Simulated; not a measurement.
## Surface bands of W(111), 13 layers

Which states of W(111), 13 layers live at the surface?

Main program and level: unnamed code; plane-wave DFT, LDA, built-in PAW, in the first sound run; inputs show where later runs differ.

The experiments to compare with:

For W (clean (111) face, a compiled value), “Anisotropic work function of elemental crystals” (2019, arxiv:1902.07811) quotes earlier work: work function (clean (111) face, a compiled value) 4.47 eV.

## 1. Starting point

The cell holds 13 atoms: 13 W. Cell: a = 4.469 Å, b = 4.469 Å, c = 28.947 Å, α = 90.0°, β = 90.0°, γ = 60.0°. Vacuum lies along c.

## 2. Relaxation

The structure is relaxed first, because levels and dipoles at a surface follow the positions of the outer atoms.

The input, input.yaml:

```yaml
crystal:
  lattice:
    - [4.4689148571, 0.0, 0.0]
    - [2.2344574285, 3.8701937936, 0.0]
    - [0.0, 0.0, 28.9465611038]
  atoms:
    - { symbol: W, position: [0.0, 0.0, 0.3109177621] }
    - { symbol: W, position: [0.3333333333, 0.3333333333, 0.3424314684] }
    - { symbol: W, position: [0.6666666667, 0.6666666667, 0.3739451748] }
    - { symbol: W, position: [0.0, 0.0, 0.4054588811] }
    - { symbol: W, position: [0.3333333333, 0.3333333333, 0.4369725874] }
    - { symbol: W, position: [0.6666666667, 0.6666666667, 0.4684862937] }
    - { symbol: W, position: [0.0, 0.0, 0.5] }
    - { symbol: W, position: [0.3333333333, 0.3333333333, 0.5315137063] }
    - { symbol: W, position: [0.6666666667, 0.6666666667, 0.5630274126] }
    - { symbol: W, position: [0.0, 0.0, 0.5945411189] }
    - { symbol: W, position: [0.3333333333, 0.3333333333, 0.6260548252] }
    - { symbol: W, position: [0.6666666667, 0.6666666667, 0.6575685316] }
    - { symbol: W, position: [0.0, 0.0, 0.6890822379] }
kpoints:
  mp_grid: { grid: [12, 12, 1] }
hamiltonian:
  xc: lda
scf:
  occupations: { method: fermi_dirac, width: 0.1 }
  convergence: { dr2_threshold: 1.0e-08 }
efield:
  axis: 3
  dipole_correction: true
  ramp_position: 0.97
  ramp_width: 0.06
relax:
  f_tol: 0.01
  max_steps: 60
  constraints: [{ sites: [3, 4, 5, 6, 7, 8, 9] }]
output:
  write_potential: true
  write_density: true
  volumetric_format: npy
```

Started as:

```console
$ dft run input.yaml --threads 4 --pin off --max-ram 12288MiB --backend cpu --events-out ev --progress --plain --runs-dir out
```

Numbers of over 12 decimals in the logs are rounded to 6 here.

The log of the run:

```text
Engine: dft, aarch64-unknown-linux-gnu
Pseudopotentials: kind: paw
Pseudopotential: W, paw, valence charge 14, recommended cutoff 420 eV (normal), W.paw
Functional definition: SPW92
  exchange = slater_x
  correlation = pw_c
Crystal: 13 atoms, lattice volume = 500.647 Å³
Basis set: ecut = 420 eV, 9823 PW (Γ)
Bands: 110, of which v1, the nominal top of the filled ones, is band 91 counted from 1 (90 counted from 0)
Symmetry: 6 space group operations
k-points: 19 of 144 (time reversal used)
Non-local potential: W, projectors of the file, l = 0: 3, l = 1: 2, l = 2: 2, l = 3: 1
PAW form: soft (Blöchl's): semilocal exchange-correlation on the pseudo side does not see the compensation charge
PAW frozen core: W, regenerated for the run's functional, and the local potential with it (the file was generated under x = pbe(κ = 0.804, μ = 0.219515), c = pbe(β = 0.066725))
PAW one-centre angular grid: W, 590 points (default); XC on 64 Gauss nodes
Initial density: superposition of atomic densities (neutral atoms: chi_scale 0, normalization atom), corrected by the library's trained network
Initial wavefunctions: pseudopotential atomic-orbital guess
Functional: x = slater, c = lda
SCF iter   1: F=—  HF=-131678.314783 eV  |F-HF|=—  |Δ(HF+E_count)|=         —  Δρ=5.53e-3  dr2=3.73e-1  ethr=1.77e-3  p=0.000 e·Å  D=1.00e-13 V/Å  ΔV_dip=-0.00 eV  dr2_dipole=2.00e-8  V_vac-E_F(+/−)=4.54/4.54 eV  ⟨swp⟩=9.4  Hψ=10108  notcnv=0
efield: sawtooth ramp at fractional position 0.9700 (set: `efield.ramp_position`, or a place that a band, a saddle search or an elastic batch's reference lends), width 0.0600; the density the first Hamiltonian is built on has a dipole p = 0.000 e·Å; the dipole correction subtracts the counter field D = 1.00e-13 V/Å, which shifts the + side's vacuum level by -0.00 eV against the − side's; the planar-averaged density in the ramp window peaks in size at 2.2e-5 e/Å³
preconditioner: auto → LDOS  [metal: Δε(μ)=0.026 eV  Ē_g=4.554 eV  σ=0.100 eV  W_gap=0.06  n_scr=110 (ndim 8)  ℏωp=14.7 eV  f_vac=0.516  D(μ)=9.60/eV (n_scr^D=70)  β→1.0]
SCF iter   2: F=—  HF=-131678.298596 eV  |F-HF|=—  |Δ(HF+E_count)|=   1.62e-2  Δρ=3.64e-3  dr2=1.47e-1  ethr=2.05e-4  p=-0.000 e·Å  D=-4.41e-6 V/Å  ΔV_dip=0.00 eV  dr2_dipole=2.34e-8  V_vac-E_F(+/−)=4.26/4.26 eV  ⟨swp⟩=2.2  Hψ=3568  notcnv=0
SCF iter   3: F=—  HF=-131678.278446 eV  |F-HF|=—  |Δ(HF+E_count)|=   2.02e-2  Δρ=1.25e-3  dr2=1.83e-2  ethr=8.09e-5  p=-0.000 e·Å  D=-2.63e-6 V/Å  ΔV_dip=0.00 eV  dr2_dipole=3.24e-9  V_vac-E_F(+/−)=4.28/4.28 eV  ⟨swp⟩=2.0  Hψ=3141  notcnv=0
SCF iter   4: F=—  HF=-131678.276237 eV  |F-HF|=—  |Δ(HF+E_count)|=   2.21e-3  Δρ=2.67e-4  dr2=8.86e-4  ethr=1.01e-5  p=-0.000 e·Å  D=-1.41e-6 V/Å  ΔV_dip=0.00 eV  dr2_dipole=2.32e-10  V_vac-E_F(+/−)=4.25/4.25 eV  ⟨swp⟩=2.6  Hψ=2901  notcnv=0
SCF iter   5: F=—  HF=-131678.276114 eV  |F-HF|=—  |Δ(HF+E_count)|=   1.23e-4  Δρ=9.50e-5  dr2=1.01e-4  ethr=4.87e-7  p=-0.000 e·Å  D=-7.53e-7 V/Å  ΔV_dip=0.00 eV  dr2_dipole=2.36e-12  V_vac-E_F(+/−)=4.24/4.24 eV  ⟨swp⟩=2.8  Hψ=3086  notcnv=0
SCF iter   6: F=—  HF=-131678.276117 eV  |F-HF|=—  |Δ(HF+E_count)|=   2.48e-6  Δρ=3.69e-5  dr2=1.78e-5  ethr=5.53e-8  p=-0.000 e·Å  D=-3.68e-7 V/Å  ΔV_dip=0.00 eV  dr2_dipole=2.86e-12  V_vac-E_F(+/−)=4.23/4.23 eV  ⟨swp⟩=2.6  Hψ=2924  notcnv=0
SCF iter   7: F=—  HF=-131678.276096 eV  |F-HF|=—  |Δ(HF+E_count)|=   2.03e-5  Δρ=1.44e-5  dr2=2.96e-6  ethr=9.80e-9  p=-0.000 e·Å  D=-1.36e-7 V/Å  ΔV_dip=0.00 eV  dr2_dipole=4.02e-13  V_vac-E_F(+/−)=4.23/4.23 eV  ⟨swp⟩=2.2  Hψ=2896  notcnv=0
SCF iter   8: F=—  HF=-131678.276313 eV  |F-HF|=—  |Δ(HF+E_count)|=   2.17e-4  Δρ=6.35e-6  dr2=4.61e-7  ethr=1.63e-9  p=-0.000 e·Å  D=-6.90e-8 V/Å  ΔV_dip=0.00 eV  dr2_dipole=7.65e-13  V_vac-E_F(+/−)=4.23/4.23 eV  ⟨swp⟩=2.9  Hψ=3098  notcnv=0
SCF iter   9: F=—  HF=-131678.276313 eV  |F-HF|=—  |Δ(HF+E_count)|=   1.11e-7  Δρ=1.92e-6  dr2=4.73e-8  ethr=2.53e-10  p=-0.000 e·Å  D=-2.30e-8 V/Å  ΔV_dip=0.00 eV  dr2_dipole=4.89e-13  V_vac-E_F(+/−)=4.23/4.23 eV  ⟨swp⟩=2.7  Hψ=3233  notcnv=0
SCF iter  10: F=-131678.276313 eV  HF=-131678.276313 eV  |F-HF|=1.69e-9  |Δ(HF+E_count)|=   2.97e-9  Δρ=6.58e-7  dr2=5.12e-9  ethr=5.49e-12  p=-0.000 e·Å  D=-6.76e-9 V/Å  ΔV_dip=0.00 eV  dr2_dipole=1.21e-13  V_vac-E_F(+/−)=4.23/4.23 eV  ⟨swp⟩=11.7  Hψ=15579  notcnv=0
SCF 1 converged in 10 iterations: F = -131678.276313 eV  dr2 = 5.12e-9
  greatest PAW one-centre occupation: 1.000 electrons in one spin orbital (limit 2), on the W atom at site 11 (counted from 0), in its partial waves of l = 0
relax step   1: F+E_penalty+E_count = -131678.27631342 eV  Δ(F+E_penalty+E_count) = +0.000e0 eV  max|allowed force component| = 3.119e0 eV/Å  Δτ_max = 0.0000 Å  (10 SCF iters, accepted)
Initial density: handed on by an earlier stage of this run
Initial wavefunctions: those handed on with the density
iter 1 solved again at ethr=4.92e-4 eV; its pass at ethr=3.10e-3 eV (dr2=8.96e-1 eV) is discarded
SCF iter   1: F=—  HF=-131679.434419 eV  |F-HF|=—  |Δ(HF+E_count)|=         —  Δρ=1.18e-2  dr2=9.34e-1  ethr=4.92e-4  p=-0.000 e·Å  D=-6.76e-9 V/Å  ΔV_dip=0.00 eV  dr2_dipole=9.36e-12  V_vac-E_F(+/−)=4.27/4.27 eV  ⟨swp⟩=2.0  Hψ=8167  notcnv=0
efield: sawtooth ramp at fractional position 0.9700 (set: `efield.ramp_position`, or a place that a band, a saddle search or an elastic batch's reference lends), width 0.0600; the density the first Hamiltonian is built on has a dipole p = -0.000 e·Å; the dipole correction subtracts the counter field D = -6.76e-9 V/Å, which shifts the + side's vacuum level by +0.00 eV against the − side's; the planar-averaged density in the ramp window peaks in size at 2.7e-6 e/Å³
preconditioner: auto → LDOS  [metal: Δε(μ)=0.056 eV  Ē_g=4.719 eV  σ=0.100 eV  W_gap=0.14  n_scr=110 (ndim 8)  ℏωp=14.7 eV  f_vac=0.528  D(μ)=8.23/eV (n_scr^D=44)  β→1.0]
SCF iter   2: F=—  HF=-131679.438388 eV  |F-HF|=—  |Δ(HF+E_count)|=   3.97e-3  Δρ=8.00e-3  dr2=1.13e0  ethr=4.92e-4  p=0.000 e·Å  D=7.43e-8 V/Å  ΔV_dip=-0.00 eV  dr2_dipole=8.44e-12  V_vac-E_F(+/−)=4.17/4.17 eV  ⟨swp⟩=3.8  Hψ=4395  notcnv=0
SCF iter   3: F=—  HF=-131679.267282 eV  |F-HF|=—  |Δ(HF+E_count)|=   1.71e-1  Δρ=1.86e-3  dr2=3.61e-2  ethr=4.92e-4  p=0.000 e·Å  D=6.48e-8 V/Å  ΔV_dip=-0.00 eV  dr2_dipole=2.98e-12  V_vac-E_F(+/−)=4.30/4.30 eV  ⟨swp⟩=2.3  Hψ=3374  notcnv=0
SCF iter   4: F=—  HF=-131679.263714 eV  |F-HF|=—  |Δ(HF+E_count)|=   3.57e-3  Δρ=6.67e-4  dr2=4.80e-3  ethr=1.98e-5  p=0.000 e·Å  D=1.58e-7 V/Å  ΔV_dip=-0.00 eV  dr2_dipole=9.11e-12  V_vac-E_F(+/−)=4.34/4.34 eV  ⟨swp⟩=2.6  Hψ=3198  notcnv=0
[...]
SCF iter  10: F=-131679.408387 eV  HF=-131679.408387 eV  |F-HF|=1.19e-9  |Δ(HF+E_count)|=   8.00e-9  Δρ=7.37e-7  dr2=3.38e-9  ethr=5.49e-12  p=-0.000 e·Å  D=-2.56e-9 V/Å  ΔV_dip=0.00 eV  dr2_dipole=1.41e-14  V_vac-E_F(+/−)=4.36/4.36 eV  ⟨swp⟩=11.7  Hψ=15397  notcnv=0
SCF 3 converged in 10 iterations: F = -131679.408387 eV  dr2 = 3.38e-9
  greatest PAW one-centre occupation: 1.000 electrons in one spin orbital (limit 2), on the W atom at site 7 (counted from 0), in its partial waves of l = 0
relax step   3: F+E_penalty+E_count = -131679.40838695 eV  Δ(F+E_penalty+E_count) = -1.449e-1 eV  max|allowed force component| = 1.047e0 eV/Å  Δτ_max = 0.1571 Å  (10 SCF iters, accepted)
[...]
relax step   4: F+E_penalty+E_count = -131679.48833030 eV  Δ(F+E_penalty+E_count) = -7.994e-2 eV  max|allowed force component| = 2.152e-1 eV/Å  Δτ_max = 0.0688 Å  (9 SCF iters, accepted)
[...]
relax step   5: F+E_penalty+E_count = -131679.49191927 eV  Δ(F+E_penalty+E_count) = -3.589e-3 eV  max|allowed force component| = 2.063e-2 eV/Å  Δτ_max = 0.0125 Å  (8 SCF iters, accepted)
[...]
relax step   6: F+E_penalty+E_count = -131679.49193199 eV  Δ(F+E_penalty+E_count) = -1.272e-5 eV  max|allowed force component| = 1.001e-2 eV/Å  Δτ_max = 0.0013 Å  (5 SCF iters, accepted)
SCF iter   1: F=—  HF=-131679.491749 eV  |F-HF|=—  |Δ(HF+E_count)|=         —  Δρ=4.67e-5  dr2=4.36e-5  ethr=1.61e-7  p=-0.000 e·Å  D=-4.72e-9 V/Å  ΔV_dip=0.00 eV  dr2_dipole=3.60e-14  V_vac-E_F(+/−)=4.39/4.39 eV  ⟨swp⟩=2.2  Hψ=3338  notcnv=0
efield: sawtooth ramp at fractional position 0.9700 (set: `efield.ramp_position`, or a place that a band, a saddle search or an elastic batch's reference lends), width 0.0600; the density the first Hamiltonian is built on has a dipole p = -0.000 e·Å; the dipole correction subtracts the counter field D = -4.72e-9 V/Å, which shifts the + side's vacuum level by +0.00 eV against the − side's; the planar-averaged density in the ramp window peaks in size at 3.4e-6 e/Å³
preconditioner: auto → LDOS  [metal: Δε(μ)=0.011 eV  Ē_g=4.787 eV  σ=0.100 eV  W_gap=0.03  n_scr=110 (ndim 8)  ℏωp=14.7 eV  f_vac=0.532  D(μ)=6.97/eV (n_scr^D=14)  β→1.0]
SCF iter   2: F=—  HF=-131679.491753 eV  |F-HF|=—  |Δ(HF+E_count)|=   4.03e-6  Δρ=2.86e-5  dr2=1.51e-5  ethr=2.40e-8  p=-0.000 e·Å  D=-2.63e-9 V/Å  ΔV_dip=0.00 eV  dr2_dipole=3.04e-14  V_vac-E_F(+/−)=4.39/4.39 eV  ⟨swp⟩=2.1  Hψ=3169  notcnv=0
SCF iter   3: F=—  HF=-131679.491943 eV  |F-HF|=—  |Δ(HF+E_count)|=   1.91e-4  Δρ=1.14e-5  dr2=1.87e-6  ethr=8.29e-9  p=0.000 e·Å  D=4.03e-9 V/Å  ΔV_dip=-0.00 eV  dr2_dipole=1.61e-14  V_vac-E_F(+/−)=4.39/4.39 eV  ⟨swp⟩=2.2  Hψ=2955  notcnv=0
SCF iter   4: F=—  HF=-131679.491943 eV  |F-HF|=—  |Δ(HF+E_count)|=   2.81e-7  Δρ=1.94e-6  dr2=3.88e-8  ethr=1.02e-9  p=0.000 e·Å  D=3.84e-9 V/Å  ΔV_dip=-0.00 eV  dr2_dipole=1.02e-13  V_vac-E_F(+/−)=4.39/4.39 eV  ⟨swp⟩=3.0  Hψ=3478  notcnv=0
SCF iter   5: F=-131679.491943 eV  HF=-131679.491943 eV  |F-HF|=1.40e-9  |Δ(HF+E_count)|=   1.59e-8  Δρ=8.17e-7  dr2=6.04e-9  ethr=5.49e-12  p=0.000 e·Å  D=4.19e-9 V/Å  ΔV_dip=-0.00 eV  dr2_dipole=8.90e-14  V_vac-E_F(+/−)=4.39/4.39 eV  ⟨swp⟩=11.9  Hψ=15824  notcnv=0
SCF 7 converged in 5 iterations: F = -131679.491943 eV  dr2 = 6.04e-9
relax step   7: F+E_penalty+E_count = -131679.49194315 eV  Δ(F+E_penalty+E_count) = -1.117e-5 eV  max|allowed force component| = 5.086e-5 eV/Å  Δτ_max = 0.0011 Å  (5 SCF iters, accepted)
NSCF: frozen V_eff on 19 k-points
the band table was solved once a step of the walk had ended and its energy, with any forces and stress, was formed, with the checks that follow a solve (9586 applications of the Hamiltonian). They found nothing against the state; the energy, forces and stress were not computed again (output.eigenvalues in the input reference)
WARN: The output density's exchange-correlation potential varies sharply where the density is thin. Do not read a vacuum level from v_tot or v_xc, or from such a field of the output density. On a cell that repeats whose density bears no net charge and no dipole along the vacuum's axis use v_es (v_loc + v_h of the components); under efield.dipole_correction with no amplitude use v_es + v_field, which holds any externa [...]
SCF converged after 5 iterations
Free energy (F): -131679.491943 eV
Harris-Foulkes:  -131679.491943 eV  (|F-HF|=1.40e-9)
Internal energy: -131679.253932 eV  (E = F + TS)
E sigma→0 (E₀):  -131679.372938 eV
Entropy (-TS):   -0.238011 eV (-18.309 meV/atom)
Fermi energy:    6.568255 eV
Dipole field:    D = -0.000000 V/Å  (p = -0.000001 e·Å, saw-weighted, corrected)
Work function:   Φ+ = 4.3897 eV   Φ− = 4.3897 eV
Levels:          The Fermi level and band energies are counted from a zero that moves with the ramp; work functions are not
--- Per-component energies (eV) ---
  E_band       = -3937.707113
  E_kinetic    = 5853.554415
  E_local      = -307239.637148  (includes V_loc(G=0)·N_el)
  E_nonlocal   = 93.194315
  E_hartree    = 151073.261714
  E_xc         = -3438.768429
  E_vxc        = -3097.591993  (∫ρ·V_xc dr)
  E_paw        = -108027.248224  (= ΣΔE_a)
  E_vpaw       = -1693.757683  (= ΣTr[D̂ρ^β])
  E_aug_tail   = -0.000802  (compensation charges beyond the density's cutoff)
  E_efield     = 0.000000  (sawtooth field / dipole correction)
  E_vefield    = 0.000000  (∫n·V_field dr)
  E_ewald      = 130002.709239
  E_core_change = 3.680988  (= ΣΔE_core)
  E_smearing   = -0.238011  (= −TS)
  E_closure    = -0.000000  (closes the sum)
  Σ components = -131679.491943   (vs F -131679.491943, Δ=0.00e0)
--- Forces (eV/Å), atoms counted from 1 ---
  atom   1  W     -0.00000000    -0.00000000     0.00005086
  atom   2  W     -0.00000000     0.00000000    -0.00003605
  atom   3  W     -0.00000000     0.00000000    -0.00004055
  atom   4  W     -0.00000000     0.00000000     0.77118305
  atom   5  W     -0.00000000     0.00000000    -0.25100838
  atom   6  W     -0.00000000    -0.00000000    -0.30422947
  atom   7  W     -0.00000000     0.00000000     0.00000027
  atom   8  W      0.00000000     0.00000000     0.30422968
  atom   9  W      0.00000000     0.00000000     0.25100815
  atom  10  W      0.00000000    -0.00000000    -0.77118376
  atom  11  W     -0.00000000    -0.00000000     0.00004062
  atom  12  W      0.00000000    -0.00000000     0.00003587
  atom  13  W     -0.00000000     0.00000000    -0.00005080
  max |Σ_I F_I| component: 5.28e-7 eV/Å
--- Band table (eV; the first three rows and the last of 19) ---
  k-point 0: bands = [... 87 lower, 5.5338, 5.5663, 5.5663, 5.8474, 6.7364, 7.8572, 8.2209, 8.2209, ... 15 higher]
  k-point 1: bands = [... 87 lower, 5.5797, 5.6933, 5.7048, 5.9113, 6.7701, 7.8597, 8.0429, 8.0647, ... 15 higher]
  k-point 2: bands = [... 87 lower, 5.7587, 5.9469, 6.0405, 6.1879, 6.9110, 7.5806, 7.6701, 7.8091, ... 15 higher]
  k-point 18: bands = [... 87 lower, 5.6897, 5.6923, 5.8418, 5.8418, 6.4851, 6.4851, 7.1011, 7.3129, ... 15 higher]
--- Relaxed structure (7 steps of the walk, 7 accepted, 0 SCFs on fresh bases) ---
  F+E_penalty+E_count = -131679.49194315 eV   max|allowed force component| = 5.086e-5 eV/Å
  atoms:
    - { symbol: W, position: [-1.4234076055707e-18, 2.846815211173248e-18, 0.321203] }
    - { symbol: W, position: [0.333333, 0.333333, 0.346277] }
    - { symbol: W, position: [0.666667, 0.666667, 0.370760] }
    - { symbol: W, position: [0.0, 0.0, 0.405459] }
    - { symbol: W, position: [0.333333, 0.333333, 0.436973] }
    - { symbol: W, position: [0.666667, 0.666667, 0.468486] }
    - { symbol: W, position: [0.0, 0.0, 0.500000] }
    - { symbol: W, position: [0.333333, 0.333333, 0.5315137063] }
    - { symbol: W, position: [0.666667, 0.666667, 0.5630274126] }
    - { symbol: W, position: [0.0, 0.0, 0.5945411189] }
    - { symbol: W, position: [0.333333, 0.333333, 0.629240] }
    - { symbol: W, position: [0.666667, 0.666667, 0.653723] }
    - { symbol: W, position: [1.42340763644348e-18, -2.8468152729188163e-18, 0.678797] }
```

Run time: 4 min. Hardware: 4 threads of Arm Neoverse V1, shared host; peak memory 1.6 GiB.

Step by step:

| step | energy less that of the first step (eV) | largest force component (eV/Å) |
| --- | --- | --- |
| 1 | 0.0000 | 3.1195 |
| 2 | -0.9872 | 1.0902 |
| 3 | -1.1321 | 1.0471 |
| 4 | -1.2120 | 0.2152 |
| 5 | -1.2156 | 0.0206 |
| 6 | -1.2156 | 0.0100 |
| 7 | -1.2156 | 0.0001 |

Forces are held to the 6 operations that the run works with; a distortion that breaks them can't arise in this run.

The atoms that moved most (Å):

| atom | dx | dy | dz | length |
| --- | --- | --- | --- | --- |
| W13 | 0.000 | 0.000 | -0.298 | 0.298 |
| W1 | 0.000 | 0.000 | 0.298 | 0.298 |
| W12 | 0.000 | 0.000 | -0.111 | 0.111 |
| W2 | 0.000 | 0.000 | 0.111 | 0.111 |
| W3 | 0.000 | 0.000 | -0.092 | 0.092 |
| W11 | 0.000 | 0.000 | 0.092 | 0.092 |

This step gave:

```yaml
energy_at_zero_smearing: -131679.3729 eV
work_function_upper_face: 4.390 eV
```

The relaxation took 7 steps and lowered the energy by 1.2 eV; the largest force on the free atoms ends at 5.1e-5 eV/Å.

The work function of the upper face is 4.39 eV.

[end of part 1 of 3]

[Logs are printed without paths, hosts, clocks, repeated set-up lines and the standing remarks that a program may print on its own settings, such as how far it seeks lower states.]

[Hosts, paths, dates, database ids (printed as entryN), source tags and the programs' standing remarks are cut or masked in the printed files.]

[Maps of the electrostatic potential energy from the program leave out the sawtooth potential of an applied field or a dipole correction, so their vacuum need not be flat; planar profiles and work functions include it.]
